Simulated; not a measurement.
# Charge state −2 of V_Mg-Te_S in MgSc2S4 (Fd-3m), part 2 of 2

Wanted: the geometry of V_Mg-Te_S at charge −2 in MgSc2S4 (Fd-3m), and the states that it brings. We take a cell of 56 host atoms with 1 site emptied and Te put on another atom's site.

Plane-wave PAW DFT, PBEsol; relaxation and single points of a defect supercell at fixed charge in a uniform background.

So far: The starting structure; Relaxation, PBEsol.

## Step 2: Relaxation, PBEsol (continued)

Level of this step: plane-wave PAW DFT, PBEsol; relaxation of all atoms of a defect supercell at fixed charge in a uniform background.

Relaxation path (22 of 31):

| step | energy less that of the first step (eV) | largest force component (eV/Å) |
| --- | --- | --- |
| 1 | 0.0000 | 3.2408 |
| 2 | -1.4581 | 1.1496 |
| 4 | -2.0809 | 0.0800 |
| 5 | -2.0834 | 0.0879 |
| 7 | -2.0874 | 0.0074 |
| 8 | -2.0875 | 0.0051 |
| 10 | -2.0878 | 0.0145 |
| 11 | -2.0544 | 0.1996 |
| 12 | -2.0879 | 0.0160 |
| 14 | -2.0885 | 0.0205 |
| 15 | -2.0889 | 0.0257 |
| 17 | -2.0903 | 0.0392 |
| 18 | -2.0913 | 0.0456 |
| 20 | -2.0940 | 0.0548 |
| 21 | -2.0958 | 0.0577 |
| 22 | -2.0978 | 0.0592 |
| 24 | -2.1025 | 0.0584 |
| 25 | -2.1049 | 0.0559 |
| 27 | -2.1115 | 0.0460 |
| 28 | -2.1047 | 0.0947 |
| 30 | -2.1151 | 0.0127 |
| 31 | -2.1151 | 0.0127 |

Relaxation steps 11, 26, 28 were tried and not accepted.

The atoms that moved most (Å, from the sites as typed, ahead of the random displacement, the mean shift of all atoms taken out):

| atom | dx | dy | dz | length |
| --- | --- | --- | --- | --- |
| Te25 | -0.281 | 0.290 | 0.291 | 0.498 |
| Sc17 | -0.024 | -0.044 | -0.083 | 0.097 |
| Sc12 | -0.018 | -0.078 | -0.042 | 0.091 |
| Sc9 | -0.013 | 0.004 | -0.083 | 0.084 |
| Sc8 | -0.012 | -0.081 | 0.004 | 0.082 |
| Sc19 | 0.075 | 0.010 | 0.002 | 0.076 |
| Sc15 | 0.072 | 0.006 | 0.009 | 0.073 |
| Sc13 | 0.010 | 0.019 | -0.062 | 0.065 |

The largest force component ends at 0.0127 eV/Å, within the tolerance of 0.02 eV/Å. The energy fell by 2.12 eV, counted from the randomly displaced start.

The atoms nearest to the centre after the run:

| atom | distance (Å) |
| --- | --- |
| Te25 | 0.720 |
| S37 | 3.061 |
| S53 | 3.067 |
| S41 | 3.090 |
| Sc11 | 3.425 |
| Sc12 | 3.459 |
| Sc17 | 3.462 |
| S29 | 3.870 |
| S28 | 3.874 |

## Step 3: Single point

The relaxed structure is kept and the sampling changed to a 2×2×2 shifted mesh. This run also reports how far each state near the gap is spread, and the spin density at the nuclei.

The sampling is now a 2×2×2 shifted mesh.

Input file qm2_M2.point/input.yaml:

```yaml
crystal:
  checkpoint: "../qm2_M2.relax.run"
  host: checkpoint
total_charge: -2
basis:
  ecutwfc: 420
  xc_grid: 2
hamiltonian:
  xc: pbesol
kpoints:
  mp_grid: { grid: [2, 2, 2], shift: [0.5, 0.5, 0.5] }
magnetization:
  spin_polarized: true
  initial_magnetization: 2
  spin_locking: { lock_magnetization: hard }
scf:
  occupations: { method: fermi_dirac, width: 0.01 }
  max_iter: 80
output:
  forces: true
  eigenvalues: true
  charged_corrections:
    epsilon: 6.61
    static_epsilon: 15.67
    defect_position: [0.316541, 0.683459, 0.683459]
  eigenstates: { localisation: true }
  populations: true
  efg: {}
checkpoint:
  read: "../qm2_M2.relax.run"
  write: "../qm2_M2.point.run"
  compress: false
  write_wavefunctions: false
  write_every: 100000
```

Run with:

```
$ dft run input.yaml --threads 4 --pin off --max-ram 14131MiB --backend cpu --events-out ev --progress --plain --runs-dir out
```

Numbers of over 12 decimals in the logs are rounded to 6 here.

The log of the run:

```text
[...]
crystal.checkpoint: the structure is that of <dir>, a `relax` run, at its step 31: its result, under pbesol at a charge of -2 e; 55 atoms read, 0 with a starting moment; crystal.structure_sha256 for this input is
Te: output.efg is read without spin–orbit coupling, which moves field gradients at and beside such atoms by some per cent and up to a factor of two; PAW files take it under magnetization.noncollinear and magnetization.spin_orbit
[...]
Crystal: 55 atoms, lattice volume = 1184.527 Å³
Basis set: ecut = 420 eV, 23031 PW (Γ), exchange–correlation on 144×144×144 points (8 copies of the dense FFT grid, shifted against one another)
Bands: 281, of which v1, the nominal top of the filled ones, is band 225 counted from 1 (224 counted from 0)
Symmetry: 1 space group operations
[...]
k-points: 4 of 8 (time reversal used)
[...]
Starting moments: Σ|m| = 2 μB on 55 of 55 sites; this step starts from the density that it was given
[...]
SCF iter   1: F=—  HF=-81581.933626 eV  |F-HF|=—  |Δ(HF+E_count)|=         —  Δρ=1.21e-3 (↑3.77e-4 ↓1.21e-3)  dr2=4.10e-2  dr2_m=4.34e-3  M=2.000 μB ∫|m|=2.027 μB  β_m=0.30  ethr=9.08e-6  ⟨swp⟩=5.4  Hψ=13987  notcnv=0
[...]
spin=Collinear: Kerker preconditioning applied to the charge; magnetization (m = ρ↑ − ρ↓) channel mixes plain (no charge-response kernel on spin).
SCF iter   2: F=—  HF=-81581.933112 eV  |F-HF|=—  |Δ(HF+E_count)|=   5.14e-4  Δρ=9.15e-4 (↑2.66e-4 ↓9.15e-4)  dr2=2.55e-2  dr2_m=2.50e-3  M=2.000 μB ∫|m|=2.026 μB  β_m=0.65  ethr=9.08e-6  ⟨swp⟩=4.5  Hψ=3134  notcnv=0
[...]
SCF iter  11: F=-81581.932224 eV  HF=-81581.932224 eV  |F-HF|=9.11e-9  |Δ(HF+E_count)|=   6.82e-9  Δρ=3.79e-7 (↑3.43e-7 ↓3.79e-7)  dr2=1.85e-8  dr2_m=1.97e-10  M=2.000 μB ∫|m|=2.024 μB  ethr=1.69e-11  ⟨swp⟩=3.0  Hψ=5451  notcnv=0
SCF 1 converged in 11 iterations: F = -81581.932224 eV  dr2 = 1.85e-8
[...]
SCF converged after 11 iterations
Stability checked in part: among states of this total moment the steps that led to this state did not find it unstable. No probe was made; neither looks for a lower state of another moment (fixed_total_moment; see scf.lower_state_search)
Magnetization: 2.0000 μB (226.0000 up, 224.0000 down)
Absolute magnetization: 2.0247 μB (∫|ρ↑−ρ↓|, with the PAW one-centre terms)
[...]
Per-site moments (μB) at R_I (Å): [(0.00678786, 1.001292), (0.00771535, 1.000549), (0.00743614, 0.999910), [... 52 left out ...]
Free energy (F): -81581.932224 eV
[...]
Internal energy: -81581.926817 eV  (E = F + TS)
E sigma→0 (E₀):  -81581.929520 eV
Entropy (-TS):   -0.005407 eV (-0.098 meV/atom)
Fermi energy:    7.002486 (↑ 7.839889, ↓ 6.196445) eV
[...]
--- Forces (eV/Å), atoms counted from 1 ---
  atom   1  Mg     0.00945338     0.00511159     0.00871370
  atom   2  Mg     0.00399371    -0.01430456    -0.01469246
  [... 8 atoms left out ...]
  atom  11  Sc     0.01422761    -0.01674782    -0.03797775
  atom  12  Sc     0.02197413     0.02508610     0.07413523
  [... 4 atoms left out ...]
  atom  17  Sc     0.04232441     0.07566871     0.04290235
  [... 7 atoms left out ...]
  atom  25  Te    -0.03252815    -0.02890881    -0.03995918
  [... 2 atoms left out ...]
  atom  28  S     -0.01326600    -0.08189844     0.02159629
  atom  29  S     -0.02131781     0.02283850    -0.08285173
  [... 7 atoms left out ...]
  atom  37  S      0.00165747     0.03122172    -0.01899324
  [... 3 atoms left out ...]
  atom  41  S      0.04655828    -0.01131260    -0.01696389
  [... 5 atoms left out ...]
  atom  47  S     -0.00862827    -0.02796380    -0.00572130
  [... 5 atoms left out ...]
  atom  53  S      0.01090298    -0.02478534     0.03651582
  [... 2 atoms left out ...]
  max |Σ_I F_I| component: 2.58e-5 eV/Å
--- PAW observables at the nuclei: V_zz in 10²¹ V/m², potentials from the cell's mean, atoms counted from 1 ---
  [... 20 lines on atoms farther from the defect left out ...]
  atom  11  Sc V_zz =    +0.588234   η = 0.5407   by run symmetry: allowed
            electrostatic potential = -2365.886186 V   contact ρ = 48426.897649 e/Å³   contact ρ_s (e/Å³): all electrons -0.003434, valence +0.036211
  atom  12  Sc V_zz =    +1.028252   η = 0.2392   by run symmetry: allowed
[...]
atom  17  Sc V_zz =    +1.049922   η = 0.2600   by run symmetry: allowed
[...]
atom  25  Te V_zz =   +30.305146   η = 0.3576   by run symmetry: allowed
[...]
atom  28  S  V_zz =    -2.004147   η = 0.4713   by run symmetry: allowed
[...]
atom  29  S  V_zz =    -2.017193   η = 0.4539   by run symmetry: allowed
[...]
atom  37  S  V_zz =    +0.954986   η = 0.5173   by run symmetry: allowed
[...]
atom  41  S  V_zz =    +0.494904   η = 0.1808   by run symmetry: allowed
[...]
atom  47  S  V_zz =    +1.309186   η = 0.9486   by run symmetry: allowed
[...]
atom  53  S  V_zz =    +0.777201   η = 0.6807   by run symmetry: allowed
[...]
--- Charged-cell corrections in eV (Makov–Payne, q = -2.000 e, ε = 6.610 of the electrons, 15.670 with the ions) ---
[...]
E_corr1          = +1.168343  (monopole, q²α_M/2εL)
  F Makov-Payne    = n/a  (the rows are of the electrons' constant alone; dft place-levels tells what screens the charge)
[...]
--- Band table (eV; the first three rows and the last of 8) ---
[...]
[... further k-points left out ...]
--- Löwdin populations: 55 sites ---
  site symbol       q [e]    m [muB]
     0     Mg      8.5750     0.0131
     1     Mg      8.5784     0.0162
  [... 8 atoms left out ...]
    10     Sc     10.2611     0.0547
    11     Sc     10.2681     0.0613
  [... 4 atoms left out ...]
    16     Sc     10.2672     0.0610
  [... 7 atoms left out ...]
    24     Te     16.2202     0.4408
  [... 2 atoms left out ...]
    27      S      6.7253     0.0516
    28      S      6.7255     0.0521
  [... 7 atoms left out ...]
    36      S      6.4911     0.0428
  [... 3 atoms left out ...]
    40      S      6.4890     0.0332
  [... 5 atoms left out ...]
    46      S      6.7229     0.0266
  [... 5 atoms left out ...]
    52      S      6.4905     0.0397
  [... 2 atoms left out ...]
  spilling = 0.005115 (of n_electrons = 450.000000)
```

Run time: 8.9 min. Hardware: 4 threads of AMD EPYC 7571, shared host; peak memory 6.5 GiB; 32 min of CPU time.

Reading the cycles: dr2 is the Hartree energy of the density residual (eV), the measure of convergence; HF is the Harris–Foulkes estimate of the energy, which meets the free energy F at convergence.

Under PBEsol at a 2×2×2 shifted mesh the largest force component on this structure is 0.08 eV/Å.

States next to the filling edge at the first k-point, on the run's own zero (eigenstates.tsv). The participation number counts the atoms that a state is spread over, of 55; bands count from 0.

| spin | band | energy (eV) | occupation | participation | largest share on | share |
| --- | --- | --- | --- | --- | --- | --- |
| down | 218 | 5.403 | 1.00 | 25.9 | S41 | 0.11 |
| down | 219 | 5.515 | 1.00 | 27.5 | S37 | 0.07 |
| down | 220 | 5.676 | 1.00 | 25.9 | S41 | 0.09 |
| down | 221 | 5.678 | 1.00 | 26.9 | Te25 | 0.06 |
| down | 222 | 5.914 | 1.00 | 4.8 | Te25 | 0.44 |
| down | 223 | 6.151 | 0.99 | 8.2 | Te25 | 0.32 |
| down | 224 | 6.270 | 0.00 | 6.5 | Te25 | 0.36 |
| down | 225 | 7.874 | 0.00 | 33.0 | Sc10 | 0.06 |
| down | 226 | 7.924 | 0.00 | 28.5 | Sc22 | 0.07 |
| down | 227 | 7.932 | 0.00 | 29.2 | Sc18 | 0.06 |
| down | 228 | 8.110 | 0.00 | 29.4 | Sc17 | 0.07 |
| up | 220 | 5.618 | 1.00 | 25.6 | Te25 | 0.10 |
| up | 221 | 5.648 | 1.00 | 24.9 | S41 | 0.10 |
| up | 222 | 5.784 | 1.00 | 5.5 | Te25 | 0.41 |
| up | 223 | 6.061 | 1.00 | 10.8 | Te25 | 0.27 |
| up | 224 | 6.063 | 1.00 | 10.4 | Te25 | 0.28 |
| up | 225 | 7.791 | 0.99 | 30.7 | Sc10 | 0.07 |
| up | 226 | 7.891 | 0.01 | 27.8 | Sc22 | 0.08 |
| up | 227 | 7.900 | 0.00 | 28.8 | Sc18 | 0.06 |
| up | 228 | 8.060 | 0.00 | 28.4 | Sc17 | 0.07 |
| up | 229 | 8.117 | 0.00 | 29.7 | Sc23 | 0.07 |
| up | 230 | 8.135 | 0.00 | 30.1 | Sc16 | 0.06 |

Valence electrons by atom (Löwdin), nearest atoms first, with the excess over far atoms of the same element, which can also hold differences between inequivalent host sites (the log counts sites from 0):

| atom | distance from the centre (Å) | electrons | excess |
| --- | --- | --- | --- |
| Te25 | 0.72 | 16.220 | - |
| S37 | 3.06 | 6.491 | -0.233 |
| S53 | 3.07 | 6.490 | -0.233 |
| S41 | 3.09 | 6.489 | -0.235 |
| Sc11 | 3.43 | 10.261 | 0.034 |
| Sc12 | 3.46 | 10.268 | 0.041 |
| Sc17 | 3.46 | 10.267 | 0.040 |
| S29 | 3.87 | 6.726 | 0.002 |

The largest moments in the atoms' spheres: Te25 0.26, Sc10 0.06, Sc18 0.06, Sc14 0.06, Sc22 0.05, S29 0.04 μB.

Contact couplings A = (2/3) μ0 ge μB gN μN ρs / (2S h), for each element's most abundant magnetic isotope:

| atom | isotope | distance from the centre (Å) | contact spin density (e/Å³) | A (MHz) |
| --- | --- | --- | --- | --- |
| Te25 | 125Te | 0.72 | -0.280 | 29.5 |
| Mg6 | 25Mg | 6.51 | 0.349 | -7.1 |
| Mg7 | 25Mg | 6.51 | 0.346 | -7.0 |
| Mg5 | 25Mg | 6.54 | 0.342 | -6.9 |
| Mg2 | 25Mg | 4.29 | 0.331 | -6.7 |
| Mg4 | 25Mg | 4.29 | 0.325 | -6.6 |
| Mg3 | 25Mg | 4.29 | 0.324 | -6.6 |
| Mg1 | 25Mg | 5.75 | 0.263 | -5.3 |
| S37 | 33S | 3.06 | 0.103 | 2.6 |
| Sc14 | 45Sc | 7.38 | 0.0319 | 2.6 |

From the caveats of place-levels on the PBEsol run of this state at a 2×2×2 shifted mesh, each cut to its opening words:

- charge −2 (2 μB): it parts from the run at its places by a charge that spreads by about 3.7 Å along one vector (1.8 Å or more is wide), by its potential at epsilon 6.61, taken [...]
- charge −2 (2 μB): its displacements don't fall off away from the defect: farther atoms stand 0.024 Å off the host's places
- charge −2 (2 μB): its moments are held at its close (magnetization.spin_locking), by a field of 0.822 eV a Bohr magneton, and its energy and levels are of the state that this [...]

## Step 4: What came out

```json
{
  "charge": "−2",
  "total moment": "2.00 μB, locked in the input",
  "energy over the lowest state of this charge, uncorrected": "1.58 eV",
  "energy gained in the first finished relaxation of this state as set up": "2.12 eV, from the randomly displaced start",
  "largest displacement from the ideal sites": "0.50 Å",
  "atoms nearest to the centre": "Te 0.72, S 3.06, S 3.07, S 3.09, Sc 3.43, Sc 3.46, Sc 3.46 Å",
  "states at the filling edge": "filled in part"
}
```

At charge −2 the cell relaxes by 2.12 eV from its start (a figure that depends in part on that start) in its first finished relaxation; after the last one (PBEsol) atoms stand up to 0.50 Å from the ideal sites. place-levels (PBEsol) holds charge −2 at 0 μB (lowest) and 2 μB (1.41 eV over the lowest), and puts (−1/−2) at 0.63 eV and (−2/−3) at 1.47 eV (with band filling) above the valence top, with a gap of 1.46 eV. Another run of this charge, with another spin or start, lies 1.58 eV lower under PBEsol at a 2×2×2 shifted mesh, so this is not the ground state. The energy fell by 2.115 eV from the randomly displaced start; against the sites as typed, Te25 ends farthest off, by 0.50 Å, once the mean shift is taken out. Under PBEsol at a 2×2×2 shifted mesh, some levels at the filling edge are filled in part, under a smearing of 0.01 eV. Under PBEsol the spin or a carrier reads as spread out; as far as it is, those hyperfine couplings shrink as the cell grows and aren't those of a centre alone. What this leaves open: PBEsol makes the gap too small and tends to spread out bound carriers; spin–orbit coupling, which can matter with heavy atoms, is left out.

[Logs are printed without paths, hosts, clocks, repeated set-up lines and the standing remarks that a program may print on its own settings, such as how far it seeks lower states.]

[Hosts, paths, dates, database ids (printed as entryN), source tags and the programs' standing remarks are cut or masked in the printed files.]

[A defect's name tells the site on which it was built; relaxed atoms can leave that site.]

[For some hosts the program warned that the k-mesh of the response run may be too coarse for force constants and the static dielectric constant; such warnings are not shown here.]
